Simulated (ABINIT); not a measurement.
# BN (P6_3/mmc): a self-consistent loop beyond G0W0, cycle by cycle, part 3 of 3

Aim: iterate the self-energy on BN (P6_3/mmc) and follow the gap from cycle to cycle.

ABINIT 10.8.3; PBE and many-body steps on it, plane waves. Known limits of the many-body steps: not at the basis limit; coarse k mesh.

So far. Step 10 (evGW, cycle 1): Against G0W0 in ABINIT (3×3×2 mesh, 31 bands, screening to 106.1 eV, Godby-Needs plasmon pole), the gap moves by +0.447 eV. Step 13 (evGW, cycle 2): Against the cycle before, the gap moves by +0.049 eV.

The database entry behind the starting cell differs from later determinations by our own check (about 0.3 % short, minor phase), so it need not match the best structure at ambient conditions.

## (15) Screening, 3×3×2 mesh, 31 bands, screening to 106.1 eV

This step: RPA screening on PBE from quasiparticle energies, plane waves, norm-conserving pseudopotentials.

run.abi

```
acell 3*1.0 Angstrom
rprim 
  2.498240000029 -0.000000000007 0.000000000000
  -1.249120000009 2.163539304779 0.000000000000
  0.000000000000 0.000000000000 6.635700000000
ntypat 2
znucl 5 7
natom 4
typat 1 1 2 2
xred 
  0.333333333333 0.666666666667 0.250000000000
  0.666666666667 0.333333333333 0.750000000000
  0.333333333333 0.666666666667 0.750000000000
  0.666666666667 0.333333333333 0.250000000000
pp_dirpath "pseudos"
pseudos "B.upf, N.upf"
ecut 36
ngkpt 3 3 2
nshiftk 1
shiftk 0 0 0
kptopt 1
chksymbreak 0
istwfk *1
occopt 1
irdwfk 1
optdriver 3
nband 31
ecuteps 3.9
inclvkb 2
awtr 1
symchi 1
irdqps 1
gwcalctyp 10
nqptdm 5
qptdm 
  0.3333333333 0.0000000000 0.0000000000
  0.3333333333 0.3333333333 0.0000000000
  0.0000000000 0.0000000000 0.5000000000
  0.3333333333 0.0000000000 0.5000000000
  0.3333333333 0.3333333333 0.5000000000
indata_prefix "in"
outdata_prefix "out"
tmpdata_prefix "tmp"
```

mrgscr.stdin

```
2
merged
q0_SCR
out_SCR
1
```

Command:

```bash
$ OMP_NUM_THREADS=1 mpirun -n 4 abinit run.abi > log; mrgscr < mrgscr.stdin
```

Numbers of over 12 decimals in the logs are rounded to 6 here.

Output:

```text
.Version 10.8.3 of ABINIT. v10.8.2 released Aug 2026.

 Symmetries : space group P6_3/m m c (#194); Bravais hP (primitive hexag.)
[... echo of the input left out ...]
== DATASET  1 ==================================================================
-   mpi_nproc: 4, omp_nthreads: 1 (-1 if OMP is not activated)

--- !DatasetInfo
iteration_state: {dtset: 1, }
dimensions: {natom: 4, nkpt: 6, mband: 31, nsppol: 1, nspinor: 1, nspden: 1, mpw: 2505, }
cutoff_energies: {ecut:  36.0, pawecutdg:  -1.0, }
[...]
q-point number  1        q = ( 0.333333, 0.000000, 0.000000) [r.l.u.]
--------------------------------------------------------------------------------
[... chi0 elements left out ...]
  Average fulfillment of the sum rule on Im[epsilon] for q-point    2 :     62.32  [%]

--------------------------------------------------------------------------------
  q-point number  2        q = ( 0.333333, 0.333333, 0.000000) [r.l.u.]
--------------------------------------------------------------------------------
[... chi0 elements left out ...]
  Average fulfillment of the sum rule on Im[epsilon] for q-point    3 :     52.33  [%]

 [... 3 further q-points ...]
```

The job ended after 2.9 s (4 MPI ranks of Arm Neoverse V1, shared host; peak memory 0.09 GiB).

Numbers from this step:

```
plasma frequency                    : 24.80 eV
plane waves in the screening matrix : 83
```

This screening reads the quasiparticle levels of the cycle before.

## (16) evGW, cycle 3

This step: evGW on PBE, plane waves, norm-conserving pseudopotentials.

run.abi: that of step 15 with these lines changed.

```diff
@@ -25,12 +25,10 @@
 irdwfk 1
-optdriver 3
+optdriver 4
 nband 31
-ecuteps 3.9
-inclvkb 2
-awtr 1
-symchi 1
-irdqps 1
 gwcalctyp 10
-nqptdm 5
-qptdm 
+ecutsigx 36
+symsigma 1
+nkptgw 6
+kptgw 
+  0.0000000000 0.0000000000 0.0000000000
   0.3333333333 0.0000000000 0.0000000000
@@ -40,2 +38,13 @@
   0.3333333333 0.3333333333 0.5000000000
+bdgw 
+  1 14
+  1 14
+  1 14
+  1 14
+  1 14
+  1 14
+ecuteps 3.9
+irdscr 1
+ppmodel 1
+irdqps 1
 indata_prefix "in"
```

Command:

```bash
$ OMP_NUM_THREADS=1 mpirun -n 4 abinit run.abi > log
```

Output:

```text
.Version 10.8.3 of ABINIT. v10.8.2 released Aug 2026.

 Symmetries : space group P6_3/m m c (#194); Bravais hP (primitive hexag.)
[... echo of the input left out ...]
== DATASET  1 ==================================================================
-   mpi_nproc: 4, omp_nthreads: 1 (-1 if OMP is not activated)

--- !DatasetInfo
iteration_state: {dtset: 1, }
dimensions: {natom: 4, nkpt: 6, mband: 31, nsppol: 1, nspinor: 1, nspden: 1, mpw: 2505, }
cutoff_energies: {ecut:  36.0, pawecutdg:  -1.0, }
[...]
.  kptgw no:  4; Maximum DeltaE = (  -0.017   0.016) for band index:  1
.  kptgw no:  5; Maximum DeltaE = (  -0.006  -0.013) for band index:  3
.  kptgw no:  6; Maximum DeltaE = (  -0.000  -0.015) for band index:  1

== END DATASET(S) ==============================================================
================================================================================

 -outvars: echo values of variables after computation  --------
           etotal      0.0000000000E+00
            nband          31
             nkpt           6
          spgroup         194
 [... the other variables as echoed above ...]

 Calculation completed.
```

The job ended after 7.2 s (4 MPI ranks; peak memory 0.56 GiB; 29 s of CPU time).

This step gave:

- quasiparticle gap on the mesh: 6.448 eV
- gap of the density functional on the mesh: 4.687 eV
- k of the valence top: 0.3333, 0.3333, 0.5
- k of the conduction bottom: 0, 0, 0
- least direct quasiparticle gap on the computed points: 6.909 eV

Against the cycle before, the gap moves by +0.006 eV.

## (17) Side by side

Times are wall times on 4 MPI ranks of Arm Neoverse V1, shared host, good to a factor of about two. A run's time includes the screening step that it read.

| run | mesh | bands | screening cutoff (eV) | DFT gap (eV) | gap on the mesh (eV) | direct (eV) | ε∞ used | time |
| --- | --- | --- | --- | --- | --- | --- | --- | --- |
| G0W0 | 3×3×2 | 31 | 106.1 | 4.687 | 5.946 | 6.273 | 4.77 | 5.8 s |
| evGW0, cycle 1 | 3×3×2 | 31 | 106.1 | 4.687 | 6.034 | 6.556 | 4.77 | 10 s |
| evGW0, cycle 2 | 3×3×2 | 31 | 106.1 | 4.687 | 6.058 | 6.475 | 4.77 | 10 s |
| evGW0, cycle 3 | 3×3×2 | 31 | 106.1 | 4.687 | 6.048 | 6.473 | 4.77 | 10 s |
| evGW, cycle 1 | 3×3×2 | 31 | 106.1 | 4.687 | 6.393 | 6.851 | 4.04 | 12 s |
| evGW, cycle 2 | 3×3×2 | 31 | 106.1 | 4.687 | 6.442 | 6.902 | 3.93 | 12 s |
| evGW, cycle 3 | 3×3×2 | 31 | 106.1 | 4.687 | 6.448 | 6.909 | 3.92 | 13 s |

## (18) What came out

```
G0W0           : 5.946 eV
evGW0, cycle 1 : 6.034 eV
evGW0, cycle 2 : 6.058 eV
evGW0, cycle 3 : 6.048 eV
evGW, cycle 1  : 6.393 eV
evGW, cycle 2  : 6.442 eV
evGW, cycle 3  : 6.448 eV
known limits   : not at the basis limit; coarse k mesh
```

**Reading.** Only the bands that the input lists are updated; the others, empty or deep, keep the functional's energies or take a rigid shift. The evGW loop starts from the last levels of evGW0, so its cycles and time come on top of those. evGW0 ends at 6.05 eV, +0.10 eV from G0W0, after 3 cycles that took 21 s beside the first screening; the last moved the gap by 0.010 eV. evGW ends at 6.45 eV, +0.50 eV from G0W0, after 3 cycles that took 37 s beside the first screening; the last moved the gap by 0.006 eV. Bands and cutoff are finite, so the gap is not at the basis limit. The miss can reach some tenths of an eV and take either sign; the mesh is an error of its own. A denser mesh or path gives a starting gap of 4.30 eV: the GW mesh misses a band edge, so its gaps are not the fundamental one. The 3×3×2 mesh is coarse for this cell, which bears on the long-range parts of exchange and screening. In the updated screening the q = 0 part is built from Kohn-Sham bands under a rigid shift, the other q from the quasiparticle levels.

[Paths, hosts, dates, memory and timing lines, banners, echoed tables and standing remarks are left out of the program output.]

[Logs are printed without paths, hosts, clocks, repeated set-up lines and the standing remarks that a program may print on its own settings, such as how far it seeks lower states.]

[Runs of the session that timed out or met a known fault of the program may be left out.]

[Hosts, paths, dates, database ids (printed as entryN), source tags and the programs' standing remarks are cut or masked in the printed files.]

[G0W0 gaps are taken among the corrected bands and points alone; a level outside them can change the order at an edge.]

[Where the unnamed code stands beside ABINIT at settings called matched, ABINIT's density can come from a denser mesh and the files from another edition; pairs whose starting gaps differed by over 0.03 eV were left out, so agreement reads better than it is.]
